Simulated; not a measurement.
**How little is enough? Convergence of the optics of BN (Qingsongite)**

Which mesh, basis and number of bands does the spectrum of BN (Qingsongite) need?

Main program and level: unnamed code; DFT, PBE, plane-wave PAW, default files, scalar-relativistic, independent-particle optical response without local fields.

### Step 1. Set-up

It takes space group F-43m (No. 216, cubic). Conventional cell: a = 3.615 Å, b = 3.615 Å, c = 3.615 Å, α = 90.00°, β = 90.00°, γ = 90.00°. Nearest to N lie 4 B at 1.57 Å. Nearest to B lie 4 N at 1.57 Å. Farther neighbours and most contacts between anions are not listed.

### Step 2. Ground state and bands

The self-consistent density comes first; it also tells whether there is a gap, which decides the occupations and the need for a Drude term.

input.yaml reads:

```yaml
crystal:
  lattice:
    - [0.0, 1.8075, 1.8075]
    - [1.8075, 0.0, 1.8075]
    - [1.8075, 1.8075, 0.0]
  atoms:
    - { symbol: "N", position: [0.75, 0.75, 0.75] }
    - { symbol: B, position: [0.0, 0.0, 0.0] }
kpoints:
  mp_grid: { grid: [11, 11, 11] }
  band_path:
    path:
      - [[0.0, 0.0, 0.0], [0.5, 0.0, 0.5], [0.5, 0.25, 0.75], [0.375, 0.375, 0.75], [0.0, 0.0, 0.0], [0.5, 0.5, 0.5], [0.625, 0.25, 0.625], [0.5, 0.25, 0.75], [0.5, 0.5, 0.5], [0.375, 0.375, 0.75]]
      - [[0.625, 0.25, 0.625], [0.5, 0.0, 0.5]]
    npoints: 5
scf:
  occupations: { method: fermi_dirac, width: 0.05 }
  n_extra_bands: 6
hamiltonian:
  xc: pbe
  pseudopotentials: { kind: paw }
output:
  forces: true
  stress: true
  populations: true
  write_bands: true
```

The run is started by

```sh
> dft run input.yaml --threads 4 --pin off --max-ram 8192MiB --backend cpu --events-out ev --progress --plain --runs-dir out
```

What it wrote:

```text
[...]
Crystal: 2 atoms, lattice volume = 11.810 Å³
Basis set: ecut = 420 eV, 259 PW (Γ), exchange–correlation on 36×36×36 points (8 copies of the dense FFT grid, shifted against one another)
Bands: 10, of which v1, the nominal top of the filled ones, is band 4 counted from 1 (3 counted from 0)
[...]
Space group: F-43m (ITA 216), of the structure as read, at distance tolerance 2.3e-5 Å
k-points: 56 of 1331 (time reversal used)
[...]
preconditioner: auto → none  [insulator: Δε(μ)=4.578 eV  Ē_g=23.574 eV  σ=0.050 eV  W_gap=1.00  n_scr=0 (ndim 8)  ℏωp=30.6 eV  f_vac=0.000  D(μ)=0.00/eV (n_scr^D=0)  ε∞_Penn≈2.7]
[...]
SCF 1 converged in 6 iterations: F = -542.274914 eV  dr2 = 3.01e-11
[...]
SCF converged after 6 iterations
Free energy (F): -542.274914 eV
[...]
Fermi energy:    13.452978 eV
[...]
```

Wall time 1 s (4 threads of Arm Neoverse N1, shared host); peak memory 0.26 GiB; 2.5 s of CPU time.

There is a gap, 4.47 eV on the path, so no carriers' term is needed. The cell is left with a pressure of 3.0 GPa, as it stands unrelaxed at this level.

### Step 3. Spectrum

The spectrum is a sum over vertical transitions between filled and empty bands at the fixed density, so many empty bands are needed.

input.yaml, the sections that differ from step 2:

```yaml
kpoints:
  mp_grid: { grid: [11, 11, 11] }
scf:
  occupations: { method: fixed }
output:
  optics:
    e_range: [0, 15]
    de: 0.05
    sigma: 0.15
    nscf_kmesh: { grid: [16, 16, 16] }
    bands: { spectra_wanted_up_to: 15 }
# crystal, hamiltonian: as in step 2
```

What it wrote:

```text
[...]
Crystal: 2 atoms, lattice volume = 11.810 Å³
Basis set: ecut = 420 eV, 259 PW (Γ)
Bands: 8, of which v1, the nominal top of the filled ones, is band 4 counted from 1 (3 counted from 0)
[...]
k-points: 56 of 1331 (time reversal used)
[...]
SCF 1 converged in 7 iterations: F = -542.274911 eV  dr2 = 1.99e-12
[...]
SCF converged after 7 iterations
Free energy (F): -542.274911 eV
[...]
Fermi energy:    11.179540 eV
[...]
(head of the table of spectra)
# eps_inf(xx yy zz) = 4.708453 4.708453 4.708453
# eps_inf_bands = all
# eps_inf_summed_bands(xx yy zz) = 4.646719 4.646719 4.646719
# eps_inf_completed(xx yy zz) = 4.708453 4.708453 4.708453
# k_sum = mesh_cells
# eps2_relative_error = 0.0016
# eps_inf_relative_error = 0.0058
# f_sum_n_eff(xx yy zz) = 6.253354 6.253354 6.253354 of n_electrons = 8.000000
# f_sum_n_eff_momentum_only(xx yy zz) = 6.737811 6.737811 6.737811
# n_bands = 11
# n_bands_set_by = photon_energy
# valid_up_to_ev = 24.081956
# evaluated_top_ev = 51.300000
# all_electron_strengths = true
# band_completion = completed
# lanczos_steps = 4
# wanted_up_to_ev = 15.000000
# change_inside_cells = 0.0001 (estimated)
```

Wall time 3.9 s (4 threads); peak memory 0.42 GiB; 12 s of CPU time.

The Im ε, any direction by photon energy; read off at these points:

```csv
photon energy (eV),"Im ε, any direction"
8.5,8.9e-4
9.0,1.72
9.5,4.49
10.0,8.06
10.5,8.53
11.0,10.1
11.5,13.2
12.0,18.0
12.5,12.4
13.0,8.58
13.5,6.68
14.0,5.54
14.5,6.98
15.0,5.75
```

The Im ε, any direction has its highest peak at 12.1 eV. 

### Step 4. K-mesh of the sum at mesh points

A plain sum over mesh points converges slowly, because sharp features of the joint density of states are sampled at few places.

Edit input.yaml of step 3 so:

```diff
@@ -20,3 +20,4 @@
     sigma: 0.15
-    nscf_kmesh: { grid: [16, 16, 16] }
+    nscf_kmesh: { grid: [7, 7, 7] }
+    kdotp_interpolation: "off"
     bands: { spectra_wanted_up_to: 15 }
```

The other runs of the series differ from it in this setting alone.

```
k-mesh of the sum at mesh points  electronic dielectric constant ε∞, mean over x, y and z (by symmetry where fewer were run)  against the last (%)  curve against the last (%)   time  memory (GiB)
                           7×7×7                                                                                       4.746                 +0.81                        39.9  1.7 s          0.25
                           8×8×8                                                                                       4.722                 +0.30                        33.8  1.8 s          0.25
                        11×11×11                                                                                       4.708                 -0.00                        21.7    2 s          0.26
                        16×16×16                                                                                       4.707                 -0.02                        11.2  2.7 s          0.27
                        21×21×21                                                                                       4.707                 -0.02                         9.1    4 s          0.29
                        28×28×28                                                                                       4.708                 +0.00                         0.0  6.2 s          0.35
```

The curve's departure is the area between Im ε of a run and of the last, over the area under the last, as far as both reach. Times are for 4 threads of Arm Neoverse N1, shared host.

The Im ε has structure finer than the step of the table below, so its rows give means over 0.5 eV, whole bins alone (the curve runs from 0 to 15 eV). Peaks (eV: height): 7×7×7 9.40: 7.90, 10.55: 20.5, 11.25: 20.0, 11.95: 26.8, 12.60: 12.3, 13.15: 10.8, 14.80: 12.2; 16×16×16 11.95: 18.8, 14.65: 9.20; 28×28×28 12.10: 18.0.

The runs together. Im ε against photon energy; means over each step:

```csv
photon energy (eV),7×7×7,16×16×16,28×28×28
8.0,0,0,0
8.5,0.280,0.0341,0.0343
9.0,1.29,1.70,1.60
9.5,6.04,4.70,4.58
10.0,8.52,7.72,7.82
10.5,13.2,8.73,8.59
11.0,7.57,9.84,10.3
11.5,13.0,13.2,13.3
12.0,18.4,17.1,17.3
12.5,7.32,13.3,12.6
13.0,6.81,8.99,9.18
13.5,4.37,5.93,6.19
14.0,6.05,5.43,6.14
14.5,7.37,8.38,6.40
```

Even the cheapest run, 7×7×7, lies within 1 % of the last. The curve still moves by 9 % between the last two runs.

### Step 5. K-mesh with k·p interpolation

Interpolation inside the mesh's cells should converge on much coarser meshes.

Edit input.yaml of step 4 so:

```diff
@@ -20,4 +20,3 @@
     sigma: 0.15
-    nscf_kmesh: { grid: [7, 7, 7] }
-    kdotp_interpolation: "off"
+    nscf_kmesh: { grid: [6, 6, 6] }
     bands: { spectra_wanted_up_to: 15 }
```

The other runs of the series differ from it in this setting alone.

```
k-mesh with k·p interpolation  electronic dielectric constant ε∞, mean over x, y and z (by symmetry where fewer were run)  against the last (%)  main peak (eV)  curve against the last (%)   time  memory (GiB)
                        6×6×6                                                                                       4.707                 -0.04           12.04                         0.2  2.1 s          0.34
                        8×8×8                                                                                       4.707                 -0.03           12.03                         0.1  2.4 s          0.35
                     12×12×12                                                                                       4.708                 -0.01           12.03                         0.0  3.8 s          0.38
                     16×16×16                                                                                       4.708                 +0.00           12.03                         0.1  3.9 s          0.42
                     22×22×22                                                                                       4.708                 +0.00           12.03                         0.0  6.7 s          0.51
```

Times are for 4 threads of Arm Neoverse N1, shared host.

The runs together. Im ε against photon energy; read off at these points:

```csv
photon energy (eV),6×6×6,12×12×12,22×22×22
8.5,8.5e-4,9.2e-4,9.1e-4
9.0,1.71,1.71,1.71
9.5,4.49,4.48,4.48
10.0,8.11,8.06,8.07
10.5,8.54,8.53,8.54
11.0,10.1,10.1,10.1
11.5,13.3,13.2,13.2
12.0,17.9,18.0,18.0
12.5,12.4,12.4,12.4
13.0,8.61,8.58,8.58
13.5,6.67,6.68,6.68
14.0,5.53,5.53,5.53
14.5,6.99,6.99,6.99
15.0,5.74,5.75,5.74
```

Even the cheapest run, 6×6×6, lies within 1 % of the last. The whole curve is within 5 % from 6×6×6 on.

### Step 6. Number of bands

Each empty band adds transitions at higher energy and a little to the static response.

Edit input.yaml of step 5 so:

```diff
@@ -20,3 +20,3 @@
     sigma: 0.15
-    nscf_kmesh: { grid: [6, 6, 6] }
-    bands: { spectra_wanted_up_to: 15 }
+    nscf_kmesh: { grid: [16, 16, 16] }
+    bands: { spectra_wanted_up_to: 6 }
```

The other runs of the series differ from it in this setting alone.

```csv
number of bands,ε∞ from the summed bands alone,against the last (%),time,memory (GiB)
8 bands,4.476,-4.71,3.6 s,0.37
9 bands,4.563,-2.87,3.8 s,0.4
11 bands,4.647,-1.09,3.9 s,0.42
15 bands,4.684,-0.30,4.5 s,0.45
22 bands,4.698,+0.00,5.5 s,0.52
```

Times are for 4 threads of Arm Neoverse N1, shared host.

The runs together. Table of Im ε by photon energy; read off at these points:

| photon energy (eV) | 8 bands = 22 bands | 11 bands |
| --- | --- | --- |
| 8.25 | 0 | 0 |
| 8.50 | 8.9e-4 | 8.9e-4 |
| 8.75 | 0.271 | 0.272 |
| 9.00 | 1.72 | 1.72 |
| 9.25 | 2.70 | 2.70 |
| 9.50 | 4.49 | 4.49 |
| 9.75 | 6.92 | 6.92 |

From 15 bands on, the result stays within 1 % of the last run, at 82 % of its time. With the program's estimate for the higher bands added, the runs give 4.707 to 4.712, so the estimate removes most of this error.

### Step 7. Basis size

The basis has to describe filled and empty states alike.

Edit input.yaml of step 6 so:

```diff
@@ -15,2 +15,4 @@
   pseudopotentials: { kind: paw }
+basis:
+  ecutwfc: 230.0
 output:
@@ -21,2 +23,2 @@
     nscf_kmesh: { grid: [16, 16, 16] }
-    bands: { spectra_wanted_up_to: 6 }
+    bands: { spectra_wanted_up_to: 15 }
```

The other runs of the series differ from it in this setting alone.

| basis size | electronic dielectric constant ε∞, mean over x, y and z (by symmetry where fewer were run) | against the last (%) | main peak (eV) | curve against the last (%) | time | memory (GiB) |
| --- | --- | --- | --- | --- | --- | --- |
| 230 eV | 4.719 | +0.21 | 12.00 | 4.1 | 2.9 s | 0.41 |
| 290 eV | 4.71 | +0.03 | 12.06 | 1.2 | 3 s | 0.41 |
| 360 eV | 4.711 | +0.04 | 12.02 | 0.3 | 3.6 s | 0.42 |
| 420 eV | 4.708 | -0.01 | 12.03 | 0.0 | 3.9 s | 0.42 |
| 520 eV | 4.708 | -0.01 | 12.03 | 0.0 | 4.4 s | 0.42 |
| 670 eV | 4.709 | +0.00 | 12.03 | 0.0 | 5.5 s | 0.43 |

Times are for 4 threads of Arm Neoverse N1, shared host.

Even the cheapest run, 230 eV, lies within 1 % of the last. The whole curve is within 5 % from 230 eV on.

### Step 8. K-mesh of the static perturbation run

This series holds local fields and the functional's kernel, unlike the sums above. Perturbation theory needs no empty bands, but the field response converges with the mesh more slowly than the energy.

input.yaml, the sections that differ from step 7:

```yaml
kpoints:
  mp_grid: { grid: [6, 6, 6] }
dielectric:
  field_mesh: kpoints
# crystal, scf, hamiltonian: as in step 7
# basis: removed
# output: removed
```

The other runs of the series differ from it in this setting alone.

```csv
k-mesh of the static perturbation run,"electronic dielectric constant ε∞, mean over x, y and z (by symmetry where fewer were run)",against the last (%),time,memory (GiB)
6×6×6,4.559,-1.03,1.3 s,0.26
8×8×8,4.597,-0.19,2.2 s,0.27
11×11×11,4.606,-0.02,3.8 s,0.3
14×14×14,4.606,+0.00,5.9 s,0.36
```

Times are for 4 threads of Arm Neoverse N1, shared host.

From 8×8×8 on, the result stays within 1 % of the last run, at 38 % of its time.

### Step 9. Results

```json
{
 "k-mesh of the sum at mesh points": "7×7×7 (4.746, 1.7 s)",
 "k-mesh with k·p interpolation": "6×6×6 (4.707, 2.1 s)",
 "number of bands": "15 bands (4.684, 4.5 s)",
 "basis size": "230 eV (4.719, 2.9 s)",
 "k-mesh of the static perturbation run": "8×8×8 (4.597, 2.2 s)"
}
```

**Reading.** Settings that hold the static response within 1 %: number of bands (summed bands alone): 15 bands; k-mesh of the static perturbation run: 8×8×8; k-mesh of the sum at mesh points: 7×7×7; basis size: 230 eV; k-mesh with k·p interpolation: 6×6×6. The static response is most sensitive to the number of bands (summed bands alone), where the cheapest run is off by 4.7 %. For the whole curve within 5 %: k-mesh with k·p interpolation: 6×6×6; basis size: 230 eV. Converging each setting alone doesn't prove that they hold together. Convergence concerns the numerics only. In the base spectrum excitons and phonon-assisted transitions are missing, and so are local fields; PBE gaps are as a rule too small, which pulls the onset down and ε∞ up. In the base run ε includes the program's bounded estimate of what the bands above those summed add.

[Logs are printed without paths, hosts, clocks, repeated set-up lines and the standing remarks that a program may print on its own settings, such as how far it seeks lower states.]

[Hosts, paths, dates, database ids (printed as entryN), source tags and the programs' standing remarks are cut or masked in the printed files.]
